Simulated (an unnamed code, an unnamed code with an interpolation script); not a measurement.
# From a coarse GW mesh to bands everywhere: NH4Br (P4/nmm), part 3 of 3

G0W0 gives levels on a mesh alone; what do the bands of NH4Br (P4/nmm) look like between the points?

unnamed code; LDA, Wannier functions and G0W0, plane waves, PAW. Known limits of the many-body steps: not at the basis limit; no spin-orbit coupling; coarse k mesh.

So far. Step 4 (G0W0 at every point of the mesh: 4×4×4 mesh, 585 empty …): The gap on the mesh goes from 3.75 eV to 6.27 eV, a correction of +2.51 eV. Between the two edge states, bare exchange in place of the xc potential would open the gap by 7.95 eV, and correlation takes back 5.44 eV. Step 6 (LDA+SOC bands, for comparison): The gap stands −0.09 eV against LDA.

**7. HSE06 bands, for comparison**

This step: DFT, HSE06, plane waves, PAW; PAW set soft_1.

input.yaml

```yaml
crystal:
  lattice:
    - [5.826, 0.0, 0.0]
    - [0.0, 5.826, 0.0]
    - [0.0, 0.0, 4.136]
  atoms:
    - { symbol: H, position: [0.0, 0.147, 0.147] }
    - { symbol: H, position: [0.353, 0.5, 0.147] }
    - { symbol: H, position: [0.0, 0.853, 0.147] }
    - { symbol: H, position: [0.647, 0.5, 0.147] }
    - { symbol: H, position: [0.5, 0.353, 0.853] }
    - { symbol: H, position: [0.853, 0.0, 0.853] }
    - { symbol: H, position: [0.5, 0.647, 0.853] }
    - { symbol: H, position: [0.147, 0.0, 0.853] }
    - { symbol: Br, position: [0.0, 0.5, 0.47] }
    - { symbol: Br, position: [0.5, 0.0, 0.53] }
    - { symbol: "N", position: [0.0, 0.0, 0.0] }
    - { symbol: "N", position: [0.5, 0.5, 0.0] }
kpoints:
  mp_grid: { grid: [4, 4, 4] }
  band_path:
    path:
      - [[0.0, 0.0, 0.0], [0.0, 0.5, 0.0], [0.5, 0.5, 0.0], [0.0, 0.0, 0.0], [0.0, 0.0, 0.5], [0.0, 0.5, 0.5], [0.5, 0.5, 0.5], [0.0, 0.0, 0.5]]
      - [[0.0, 0.5, 0.0], [0.0, 0.5, 0.5]]
      - [[0.5, 0.5, 0.0], [0.5, 0.5, 0.5]]
    npoints: 10
hamiltonian:
  xc: hse06
  pseudopotentials: { kind: paw, paw: { folder: soft_1 } }
scf:
  occupations: { method: fixed }
  n_extra_bands: 8
output:
  eigenvalues: true
  write_density: true
  write_potential: true
  elf: true
  volumetric_format: npy
```

Command:

```sh
$ dft run input.yaml --threads 2 --pin off --max-ram 92160MiB --backend cuda --events-out ev --progress --plain --runs-dir out --devices 1 --max-vram 13GiB
```

Numbers of over 12 decimals in the logs are rounded to 6 here.

Log:

```text
[...]
GPUs: using 1 of 1 available (devices: 1).
[...]
davidson cushion auto → on  (no smearing: the cushion is to keep the highest requested band from converging to the state above it; pin scf.eigensolver.cushion to override)
[...]
GPU FFT provider: cuFFT
GPU libraries: cuBLAS 13.8.2, cuFFT 12.4.0, cuSOLVER 12.3.4
Crystal: 12 atoms, lattice volume = 140.385 Å³
Basis set: ecut = 420 eV, 2729 PW (Γ)
Bands: 24, of which v1, the nominal top of the filled ones, is band 16 counted from 1 (15 counted from 0)
Symmetry: 16 space group operations
[...]
k-points: 18 of 64
[...]
GPU buffer pool allocated for 48000 grid points (all kernels)
[...]
SCF iter   1: F=—  HF=-6469.808914 eV  |F-HF|=—  |Δ(HF+E_count)|=         —  Δρ=8.02e-2  dr2=8.14e0  ethr=1.00e-1  ⟨swp⟩=5.0  Hψ=1417  notcnv=0
[...]
SCF iter   6: F=-6467.803330 eV  HF=-6467.803317 eV  |F-HF|=1.24e-5  |Δ(HF+E_count)|=   4.68e-4  Δρ=1.93e-4  dr2=3.49e-5  ethr=8.68e-6  ⟨swp⟩=3.6  Hψ=1180  notcnv=0
SCF 1 stopped early in 6 iterations: F = -6467.803330 eV  dr2 = 3.49e-5
[...]
GPU FFT provider: cuFFT
GPU libraries: cuBLAS 13.8.2, cuFFT 12.4.0, cuSOLVER 12.3.4
[...]
GPU buffer pool allocated for 48000 grid points (all kernels)
[...]
GPU libraries: cuBLAS 13.8.2, cuFFT 12.4.0, cuSOLVER 12.3.4
GPU buffer pool allocated for 48000 grid points (all kernels)
[...]
Frozen-core exchange: fock
SCF iter   1: F=—  HF=-6471.739490 eV  |F-HF|=—  |Δ(HF+E_count)|=         —  Δρ=2.49e-5  dr2=4.21e-7  ethr=2.68e-7  ⟨swp⟩=3.6  Hψ=1225  notcnv=0
[...]
SCF iter   2: F=-6471.739490 eV  HF=-6471.739490 eV  |F-HF|=9.09e-9  |Δ(HF+E_count)|=   3.41e-8  Δρ=8.12e-6  dr2=3.93e-8  ethr=8.71e-11  ⟨swp⟩=2.1  Hψ=2387  notcnv=0
SCF 3 converged in 2 iterations: F = -6471.739490 eV  dr2 = 3.93e-8
hybrid outer 2: dexx = +1.988e-7 eV, tail = 8.93e-8 eV, Δε = 7.87e-4 eV (about 5.55e-5 eV left of the loop's levels)
the search or the solves at the SCF's close seem to have found levels that the self-consistency loop had missed (the run counts 5). By its estimate they hold under 1e-12 electrons; where the run keeps them, the occupations were computed again with them
[...]
hybrid SCF converged: 2 outer / 8 inner (+6 warm-up), last move |dexx| = 1.99e-7 eV, tail = 8.93e-8 eV
Stability not checked: this state was not tested for a lower state beside it, because the functional holds exact exchange (a hybrid, or Hartree-Fock), whose exchange loop this test does not read (fock_operator; see scf.lower_state_search)
Free energy (F): -6471.739490 eV
Frozen-core exchange: fock
[...]
Internal energy: -6471.739490 eV  (E = F + TS)
E sigma→0 (E₀):  -6471.739490 eV
Fermi energy:    -0.349687 eV
[...]
--- Band table (eV; the first three rows and the last of 18) ---
  k-point 0: bands = [... 12 lower, -0.4405, -0.4405, -0.4049, -0.3497, 4.8970, 6.3416, 7.5985, 7.8836, ... 4 higher]
  k-point 1: bands = [... 12 lower, -1.3132, -1.0191, -0.4723, -0.4723, 6.0613, 7.2042, 8.4335, 8.8913, ... 4 higher]
  k-point 2: bands = [... 12 lower, -1.6209, -1.6023, -0.5088, -0.5088, 7.7313, 8.6085, 8.6785, 8.8013, ... 4 higher]
  k-point 17: bands = [... 12 lower, -1.2900, -1.2900, -0.4132, -0.4132, 6.5805, 6.5805, 7.3964, 7.3964, ... 4 higher]
```

It took 2.6 min on 1 × NVIDIA H100 80GB HBM3 (shared by 6 runs) with 2 threads of AMD EPYC 7R13 (Zen 3), shared host; peak memory 1.4 GiB.

This step gave:

```yaml
filled_bands: 16
gap: 5.247 eV
valence_top_at: Γ
conduction_bottom_at: Γ
least_direct_gap: 5.247 eV
```

The gap stands +1.49 eV against LDA.

Electronic bands along the path, in eV, zero at the top of the highest nominally filled band:

```tsv
point	band 13	band 14	band 15	band 16	band 17	band 18	band 19	band 20
Γ	-0.09	-0.09	-0.06	0.00	5.25	6.69	7.95	8.23
halfway	-0.50	-0.25	-0.07	-0.03	5.94	7.12	8.15	8.58
X	-0.59	-0.59	-0.07	-0.07	7.06	7.06	8.92	8.92
halfway	-0.32	-0.32	-0.09	-0.09	7.53	7.53	9.11	9.11
M	-0.17	-0.17	-0.13	-0.13	8.17	8.17	9.07	9.07
halfway	-0.62	-0.13	-0.08	-0.06	6.48	7.69	8.20	8.79
Γ	-0.09	-0.09	-0.06	0.00	5.25	6.69	7.95	8.23
halfway	-0.96	-0.67	-0.12	-0.12	6.41	7.55	8.78	9.24
Z	-1.27	-1.25	-0.16	-0.16	8.08	8.96	9.03	9.15
halfway	-1.13	-1.00	-0.35	-0.24	8.19	8.37	8.44	8.99
R	-0.76	-0.76	-0.54	-0.54	7.81	7.81	8.82	8.82
halfway	-0.91	-0.91	-0.26	-0.26	7.30	7.30	8.28	8.28
A	-0.94	-0.94	-0.06	-0.06	6.93	6.93	7.75	7.75
halfway	-1.10	-0.68	-0.61	-0.11	7.72	7.80	8.05	9.05
Z	-1.27	-1.25	-0.16	-0.16	8.08	8.96	9.03	9.15
jump to X	-0.59	-0.59	-0.07	-0.07	7.06	7.06	8.92	8.92
halfway	-0.68	-0.68	-0.62	-0.62	7.77	7.77	9.25	9.25
R	-0.76	-0.76	-0.54	-0.54	7.81	7.81	8.82	8.82
jump to M	-0.17	-0.17	-0.13	-0.13	8.17	8.17	9.07	9.07
halfway	-0.57	-0.57	-0.11	-0.11	7.87	7.87	8.07	8.07
A	-0.94	-0.94	-0.06	-0.06	6.93	6.93	7.75	7.75
```

**8. Outcome**

```yaml
lda_gap: 3.75 eV
g0w0_gap_over_the_zone: 6.26 eV, direct
least_direct_g0w0_gap_in_the_model: 6.27 eV
with_the_spin_orbit_change: 6.17 eV
gw_settings: 4×4×4 mesh, 585 empty bands, screening to 150 eV, PAW set soft_1 files
known_limits: not at the basis limit; no spin-orbit coupling; coarse k mesh
```

In words: The Wannier model follows the LDA bands to 3 meV r.m.s. near the gap, and misses by up to 57 meV in the window tested, so levels away from the edges are rougher. The G0W0 gap over the zone is 6.26 eV, direct, from Γ to Γ; on the mesh alone it is 6.27 eV, nearly the same. The valence width in the model goes from 7.55 eV to 8.18 eV. At the band edge the lightest electron mass is 0.32 m_e at the start and 0.33 m_e in G0W0; the G0W0 masses rest on corrections from the 4×4×4 mesh alone and are rough. LDA+SOC gives a gap of 3.66 eV on the same path, a spin-orbit change of −0.09 eV that would bring the G0W0 gap to 6.17 eV. HSE06 gives a gap of 5.25 eV on the same path. Bands and cutoff are finite, so the gap is not at the basis limit. The miss can reach some tenths of an eV and take either sign; the mesh is an error of its own. Above the frozen window of the model the interpolated levels need not meet the computed ones, even at points of the mesh. The 4×4×4 mesh is coarse for this cell (its supercell is 17 Å along the shortest edge). The RPA ε∞ on it, from the LDA start, is 2.84 and 2.90; such meshes misread the long-range screening, most where the gap is narrow.

[Paths, hosts, dates, memory and timing lines, banners, echoed tables and standing remarks are left out of the program output.]

[Logs are printed without paths, hosts, clocks, repeated set-up lines and the standing remarks that a program may print on its own settings, such as how far it seeks lower states.]

[Runs of the session that timed out or met a known fault of the program may be left out.]

[Hosts, paths, dates, database ids (printed as entryN), source tags and the programs' standing remarks are cut or masked in the printed files.]
